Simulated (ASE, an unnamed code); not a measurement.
## I4_1/a (COD entry) ReH4NO4, size series (40 atoms): a short ab initio trajectory

How do the atoms of I4_1/a (COD entry) ReH4NO4, size series (40 atoms) move, and what local order do they keep?

Calculated with the unnamed code; Kohn-Sham DFT, PBE, PAW (set soft_2), plane waves.

This is a report of a sequence of runs, with most program output left out.

**1. Starting point**

The cell holds 40 atoms: 4 Re, 16 H, 4 N and 16 O. Cell: a = 6.001 Å, b = 6.001 Å, c = 12.399 Å, α = 90.0°, β = 90.0°, γ = 90.0°. It derives from ReH4NO4 (I4_1/a, COD entry), repeated 1×1×1. I4_1/a (COD entry) ReH4NO4 (cell 6.001, 6.001, 12.4, 90, 90, 90), 1 x 1 x 1 conventional cells; every coordinate displaced by a Gaussian of 0.05 Å; bonds to H set to neutron lengths (C-H 1.089, N-H 1.015, O-H 0.983, B-H 1.19 Å) where the listed ones are shorter.

As a file:

```
Re H N O
1.0
     6.00090    0.00000    0.00000
     0.00000    6.00090    0.00000
     0.00000    0.00000   12.39890
Re H N O
4 16 4 16
Cartesian
  3.0330 5.9490 3.0727
  5.9647 2.9944 9.2486
  5.9623 5.9960 6.1913
  3.0180 3.0534 0.0067
  5.7625 2.1313 3.7877
  3.2325 0.8725 9.8152
  3.7258 2.7966 6.7900
  5.2593 0.2454 0.7003
  0.2500 0.8429 11.7366
  2.7448 2.2437 5.6161
  2.1767 0.2269 8.7505
  0.8316 2.7837 2.5739
  2.7458 5.2014 9.8256
  0.2509 3.7101 3.7636
  0.8498 5.6517 0.6048
  2.1990 3.3298 6.8022
  3.3177 3.8323 5.6450
  5.7668 5.2573 11.6773
  5.2376 3.2926 2.4899
  3.8011 5.7491 8.7866
  5.9848 2.9472 3.0189
  3.0459 5.8698 9.2348
  2.9053 3.0397 6.2859
  5.9564 0.0645 12.3701
  4.2325 0.6920 2.1196
  4.8388 2.1989 8.2484
  5.2619 1.1896 5.2473
  3.7526 1.7223 11.4395
  1.6986 2.2484 1.0312
  1.2265 0.7290 7.0924
  0.7403 1.8881 10.3854
  2.2088 1.3215 4.0621
  1.2280 3.7345 8.3549
  1.7533 5.3026 2.1231
  2.2031 4.2299 11.4455
  0.8435 4.8206 5.2059
  4.8181 5.3073 7.1750
  4.1753 3.8984 0.9840
  3.8379 4.8679 4.1167
  5.2776 4.2759 10.3548
```

Before any run, some limits are plain. Spin–orbit coupling is left out, which matters for the levels of the heavy elements.

**2. Single point at the start**

The forces at the start show how far the geometry lies from a minimum of this functional.

input.yaml

```yaml
crystal:
  lattice:
    - [6.0009, 0.0, 0.0]
    - [0.0, 6.0009, 0.0]
    - [0.0, 0.0, 12.3989]
  atoms:
    - { symbol: Re, position: [0.50542, 0.99135, 0.24782] }
    - { symbol: Re, position: [0.99396, 0.49899, 0.74592] }
    - { symbol: Re, position: [0.99357, 0.99919, 0.49934] }
    - { symbol: Re, position: [0.50293, 0.50882, 0.00054] }
    [... 30 atom lines left out ...]
    - { symbol: O, position: [0.36712, 0.70488, 0.92311] }
    - { symbol: O, position: [0.14057, 0.80332, 0.41987] }
    - { symbol: O, position: [0.80289, 0.88441, 0.57868] }
    - { symbol: O, position: [0.69578, 0.64963, 0.07936] }
    - { symbol: O, position: [0.63955, 0.8112, 0.33202] }
    - { symbol: O, position: [0.87947, 0.71255, 0.83514] }
kpoints:
  mp_grid: { grid: [1, 1, 1] }
hamiltonian:
  xc: pbe
scf:
  occupations: { method: fermi_dirac, width: 0.025 }
output:
  forces: true
```

Launch:

```sh
> dft run input.yaml --threads 4 --pin off --max-ram 8192MiB --backend cpu --events-out ev --progress --plain --runs-dir out
```

Wall time 2 s (4 threads of Arm Neoverse V1, shared host); peak memory 0.55 GiB; 7 s of CPU time.

Numbers from this run:

```yaml
free_energy: -54341.8637 eV
free_energy_per_atom: -1358.5466 eV/atom
scf_cycles: 12
r_m_s_force_component: 2.475 eV/Å
longest_force: 12.1 eV/Å
fermi_energy: 3.728 eV
```

The r.m.s. force component of 2.5 eV/Å sets the starting point.

Length of the force by element:

| element | coordination | atoms | mean length of the force (eV/Å) | spread | least | most |
| --- | --- | --- | --- | --- | --- | --- |
| H | all | 16 | 2.77 | 2.06 | 0.733 | 8.82 |
| N | all | 4 | 8.15 | 2.72 | 4.49 | 12.1 |
| O | all | 16 | 2.20 | 1.40 | 0.376 | 4.96 |
| Re | all | 4 | 5.87 | 0.770 | 4.67 | 6.79 |

**3. Dynamics started at 300 K**

Without a thermostat the total energy must stay constant, which tests forces and time step. The time step is 0.5 fs, short enough for the stretching of bonds to hydrogen.

Edit input.yaml of step 2 so:

```diff
@@ -15 +15,8 @@
   forces: true
+md:
+  timestep: 0.5
+  n_steps: 276
+  ensemble: nve
+  temperature: 300
+  initial_velocities: maxwell_boltzmann
+  seed: 127
```

Wall time 5.3 min (4 threads); peak memory 0.59 GiB; 20 min of CPU time.

The program notes that it switched symmetry off.

Rows from the run:

| time (fs) | T (K) | potential (meV/atom) | conserved (meV/atom) |
| --- | --- | --- | --- |
| 0.0 | 300 | 0.0 | 0.00 |
| 9.0 | 812 | -65.5 | -0.91 |
| 18.5 | 531 | -29.7 | -0.66 |
| 27.5 | 651 | -45.0 | -0.73 |
| 37.0 | 466 | -21.6 | -0.70 |
| 46.0 | 667 | -46.9 | -0.58 |
| 55.0 | 640 | -43.9 | -1.01 |
| 64.5 | 762 | -59.1 | -0.88 |
| 73.5 | 443 | -18.4 | -0.46 |
| 83.0 | 615 | -40.3 | -0.58 |
| 92.0 | 593 | -37.6 | -0.69 |
| 101.0 | 651 | -45.0 | -0.82 |
| 110.5 | 532 | -30.0 | -0.74 |
| 119.5 | 499 | -25.6 | -0.54 |
| 129.0 | 544 | -31.3 | -0.63 |
| 138.0 | 609 | -39.5 | -0.58 |

Mean square displacement from the first frame to the last: Re 0.026 Å², H 0.12 Å², N 0.033 Å², O 0.085 Å².

Positions (Å) and forces (eV/Å) at 138.0 fs:

```xyz
40
Lattice="6.001 0.000 0.000 0.000 6.001 0.000 0.000 0.000 12.399" Properties=species:S:1:pos:R:3:forces:R:3 pbc="T T T"
Re    3.026    5.987    3.099    1.149   -4.137   -2.851
Re    5.887    2.903    9.312    0.460   -1.690   -0.189
Re    5.991    6.216    6.207   -4.745   -1.142   -3.030
Re    3.110    2.908   -0.050    0.407    3.305    0.644
H     5.733    2.242    3.716    0.777    2.455   -1.357
H     3.205    0.858    9.722    0.083   -2.889   -0.180
H     3.623    2.865    6.609   -1.085    0.438   -0.627
H     5.034    0.420    0.244   -0.067    0.077    0.073
H     0.411    0.815   11.607   -0.378    1.025    0.477
H     2.447    2.208    5.505    0.731    1.260    0.731
H     2.149    0.024    8.807   -1.049    0.207   -1.488
H     1.007    2.784    2.570   -2.150    1.127    0.840
H     2.796    5.003    9.830    0.317    0.802    1.239
H     0.140    3.917    3.586    0.399    2.176    1.515
H     0.645    6.003    0.726   -0.091    0.583    0.478
H     1.888    3.022    6.950    1.687    0.445   -1.279
H     2.617    3.849    5.619    0.262    2.309   -1.354
H     6.072    5.361   11.815   -0.965   -0.941   -0.121
H     5.267    3.236    2.253    1.826   -0.134    1.402
H     3.828    5.502    8.567   -2.041    1.674    1.188
N     6.063    3.118    3.043   -0.837   -5.556   -2.147
N     3.003    5.858    9.283    2.715    0.449   -1.073
N     2.682    3.044    6.158   -1.088   -4.353    2.393
N     5.987    0.219   12.353    1.588   -1.228   -0.542
O     4.362    0.635    2.171   -0.356   -0.071    0.531
O     4.499    2.261    8.451    0.870    0.250    0.259
O     5.379    1.523    5.228   -0.003    0.579    0.051
O     3.700    1.618   11.349   -0.141    0.049    0.298
O     1.919    2.345    1.097    0.603    0.002   -1.053
O     1.171    0.687    7.257    4.276    1.730    3.076
O     0.736    1.646   10.266   -0.892    1.342   -1.022
O     2.371    1.152    4.110   -1.455    2.495    2.017
O     1.069    3.566    8.214   -0.415    0.077    0.271
O     1.799    5.375    1.974    0.722    0.608    0.889
O     2.435    4.238   11.314    0.686   -2.441    2.030
O     0.437    4.935    5.176    1.339   -1.179   -0.848
O     4.700    5.560    7.136   -1.052   -0.468    0.746
O     4.483    3.559    0.918   -1.990   -0.781   -1.818
O     3.567    4.605    4.055   -0.303    1.147   -0.762
O     5.261    4.193   10.252    0.209    0.402    0.592
```

Mean square displacement against time lag:

```
time lag (fs)  H (Å²)   N (Å²)   O (Å²)  Re (Å²)
          0.5  4.6e-4   2.9e-5   2.3e-5   5.0e-6
          3.0  0.0141   9.3e-4   8.1e-4   1.7e-4
          6.0  0.0350  0.00292  0.00303   5.6e-4
          9.0  0.0435  0.00509  0.00618   9.9e-4
         11.5  0.0499  0.00705  0.00911  0.00132
         14.5  0.0604  0.00942   0.0125  0.00161
         17.5  0.0581   0.0114   0.0153  0.00171
         20.0  0.0505   0.0131   0.0171  0.00177
         23.0  0.0580   0.0163   0.0188  0.00199
         26.0  0.0828   0.0207   0.0202  0.00242
         29.0   0.103   0.0256   0.0216  0.00299
         31.5   0.115   0.0298   0.0230  0.00350
         34.5   0.133   0.0349   0.0251  0.00414
         37.5   0.144   0.0393   0.0278  0.00468
         40.0   0.143   0.0423   0.0305  0.00502
         43.0   0.141   0.0460   0.0340  0.00543
         46.0   0.151   0.0502   0.0378  0.00600
         49.0   0.163   0.0547   0.0415  0.00679
         51.5   0.168   0.0586   0.0441  0.00756
         54.5   0.177   0.0634   0.0464  0.00855
         57.5   0.187   0.0679   0.0477  0.00949
         60.0   0.188   0.0708   0.0480   0.0101
         63.0   0.179   0.0734   0.0476   0.0106
         66.0   0.173   0.0754   0.0466   0.0109
         69.0   0.168   0.0775   0.0457   0.0114
```

The drift taken off is the plain mean over atoms, not the centre of mass, so with hydrogen in the cell the heavy atoms' values at short lags are too large.

Over the second half of 138 fs the temperature averages 591 K with swings of 71 K r.m.s. The conserved energy stays within 1.3 meV/atom, peak to peak. From first frame to last H has the largest mean square displacement, 0.12 Å² at the end; the farthest move is 0.70 Å. The mean temperature of 591 K lies well off the 300 K of the input: without a thermostat, the energy that the start releases heats the cell. The run spans 0.14 ps, too short for its means to be equilibrium values.

**4. Local order late in the run**

The g(r) is a mean over the second half.

Density 3.99 g/cm³, 11.16 Å³ an atom.

Mean of 14 frames. Pair distribution functions g(r), in bins of 0.2 Å:

```
r (Å)  total   H-H   H-O    H-N  H-Re   O-O   O-N
 0.90   0.91  0.00  0.00  11.35  0.00  0.00  0.00
 1.10   2.34  0.00  0.00  29.20  0.00  0.00  0.00
 1.30   0.03  0.00  0.00   0.40  0.00  0.00  0.00
 1.50   0.43  2.17  0.25   0.00  0.00  0.00  0.00
 1.70   2.64  7.63  1.13   0.00  0.00  0.00  0.00
 1.90   0.91  1.67  1.64   0.00  0.00  0.00  0.00
 2.10   0.12  0.07  0.32   0.00  0.00  0.00  0.00
 2.30   0.06  0.00  0.18   0.00  0.00  0.00  0.00
 2.50   0.21  0.00  0.65   0.00  0.00  0.00  0.06
 2.70   0.83  0.00  1.33   0.00  0.00  1.23  2.62
 2.90   1.19  0.05  1.07   0.00  0.02  3.13  4.17
 3.10   0.96  0.19  1.29   0.02  0.63  1.50  2.78
 3.30   1.41  0.78  1.54   0.00  2.47  2.37  0.68
 3.50   1.31  1.35  1.50   0.48  3.07  1.19  0.03
 3.70   0.84  1.21  0.96   1.24  1.36  0.71  0.07
 3.90   0.97  1.23  1.33   1.83  1.41  0.43  0.15
 4.10   1.08  0.68  1.23   1.54  1.19  0.55  1.28
 4.30   1.08  0.78  0.48   1.68  0.66  0.61  1.03
 4.50   0.99  0.82  0.64   1.11  2.04  0.78  0.23
 4.70   1.03  0.73  1.14   0.14  2.71  0.61  1.36
 4.90   1.18  0.93  1.25   0.03  2.41  0.66  2.94
 5.10   1.11  1.00  1.40   0.96  1.62  1.19  1.09
 5.30   0.89  0.95  1.18   1.51  0.48  0.86  0.70
 5.50   0.88  0.80  0.91   0.70  0.44  0.89  1.58
 5.70   1.00  0.68  1.03   0.58  0.67  1.39  1.66
 5.90   0.93  0.66  1.08   0.58  0.20  1.23  0.94
 6.10   1.17  1.77  0.87   0.48  0.03  2.06  0.49
 6.30   0.70  0.72  0.73   1.23  0.10  0.89  0.27
```

**5. Single point at the last frame**

The last frame is solved again with fuller output, to read the electronic structure of a thermally displaced geometry.

input.yaml

```yaml
crystal:
  lattice:
    - [6.0009, 0.0, 0.0]
    - [0.0, 6.0009, 0.0]
    - [0.0, 0.0, 12.3989]
  atoms:
    - { symbol: Re, position: [0.5043, 0.99776, 0.24991] }
    - { symbol: Re, position: [0.98106, 0.48381, 0.75099] }
    - { symbol: Re, position: [0.99836, 0.03579, 0.50064] }
    - { symbol: Re, position: [0.51828, 0.48466, 0.99595] }
    [... 30 atom lines left out ...]
    - { symbol: O, position: [0.40579, 0.70616, 0.9125] }
    - { symbol: O, position: [0.07275, 0.82239, 0.41749] }
    - { symbol: O, position: [0.78325, 0.92648, 0.57553] }
    - { symbol: O, position: [0.74707, 0.59309, 0.07405] }
    - { symbol: O, position: [0.59446, 0.7674, 0.32703] }
    - { symbol: O, position: [0.87662, 0.69878, 0.82688] }
kpoints:
  mp_grid: { grid: [2, 2, 1] }
hamiltonian:
  xc: pbe
scf:
  occupations: { method: fermi_dirac, width: 0.025 }
output:
  forces: true
  stress: true
  populations: true
  dos:
    method: { smearing: { sigma: 0.15 } }
    de: 0.1
    projected: { site_lists: { H: [H], "N": ["N"], O: [O], Re: [Re] } }
  eigenvalues: true
  write_density: true
  write_potential: true
  volumetric_format: npy
  elf: true
```

The job ended after 8.4 s (4 threads; peak memory 1.3 GiB; 32 s of CPU time).

The run gave:

```yaml
free_energy: -54344.0217 eV
free_energy_per_atom: -1358.6005 eV/atom
scf_cycles: 11
pressure: 1.607 GPa
r_m_s_force_component: 1.576 eV/Å
longest_force: 6.003 eV/Å
fermi_energy: 3.506 eV
spacing_of_highest_filled_and_lowest_empty_level: 3.629 eV
spilling_of_the_projection: 0.008422
```

Length of the force by element:

```
element  coordination  atoms  mean length of the force (eV/Å)  spread  least  most
      H           all     16                             1.92   0.797  0.194  2.85
      N           all      4                             4.05    1.57   2.12  6.00
      O           all     16                             1.73    1.40  0.189  5.65
     Re           all      4                             4.02    1.56   1.75  5.74
```

Löwdin charges by element (they lack the spilled electrons, 0.040 e an atom on average):

```csv
element,coordination,atoms,mean charge (e),spread,least,most
H,all,16,0.341,0.0121,0.323,0.360
N,all,4,-0.509,0.0057,-0.517,-0.501
O,all,16,-0.598,0.0254,-0.642,-0.558
Re,all,4,1.94,0.008,1.93,1.95
```

Density of states as counts of states in windows of 1 eV (from the Fermi level), total and the larger projections:

| from (eV) | to (eV) | total | O p | Re d | N p | H s |
| --- | --- | --- | --- | --- | --- | --- |
| -10 | -9 | 0.1 | 0.0 | 0.0 | 0.0 | 0.0 |
| -9 | -8 | 8.7 | 0.7 | 0.2 | 5.0 | 2.5 |
| -8 | -7 | 14.3 | 2.6 | 0.9 | 6.8 | 3.8 |
| -7 | -6 | 9.8 | 4.8 | 3.3 | 0.8 | 0.4 |
| -6 | -5 | 29.7 | 14.7 | 10.6 | 2.2 | 0.4 |
| -5 | -4 | 8.3 | 5.9 | 0.5 | 0.8 | 0.1 |
| -4 | -3 | 14.4 | 13.0 | 0.1 | 0.5 | 0.1 |
| -3 | -2 | 31.4 | 29.9 | 0.1 | 0.7 | 0.1 |
| -2 | -1 | 3.3 | 3.2 | 0.0 | 0.0 | 0.0 |
| -1 | 1 | 0.0 | 0.0 | 0.0 | 0.0 | 0.0 |
| 1 | 2 | 4.0 | 1.8 | 1.9 | 0.0 | 0.1 |
| 2 | 3 | 11.6 | 5.3 | 5.6 | 0.1 | 0.1 |
| 3 | 4 | 8.3 | 3.0 | 3.8 | 0.1 | 0.2 |
| 4 | 5 | 14.4 | 5.1 | 6.7 | 0.2 | 0.3 |

Between -26 and -10 eV lie 40 more states.

The stored curve holds about 160 of the 192 electrons; the rest, give or take the few that broadening carries across the Fermi level, lie in deeper levels below its range.

The levels nearest the highest filled one (over half full), pooled over k-points and spins:

| level less the highest filled one (eV) | occupation |
| --- | --- |
| -0.165 | 2 |
| -0.110 | 2 |
| -0.0786 | 2 |
| -0.0244 | 2 |
| -0.0147 | 2 |
| 0 | 2 |
| 3.63 | 0 |
| 3.76 | 0 |
| 3.77 | 0 |
| 3.80 | 0 |
| 3.80 | 0 |
| 3.81 | 0 |

(Part 1 of 2 ends here.)

[Logs are printed without paths, hosts, clocks, repeated set-up lines and the standing remarks that a program may print on its own settings, such as how far it seeks lower states.]

[Hosts, paths, dates, database ids (printed as entryN), source tags and the programs' standing remarks are cut or masked in the printed files.]
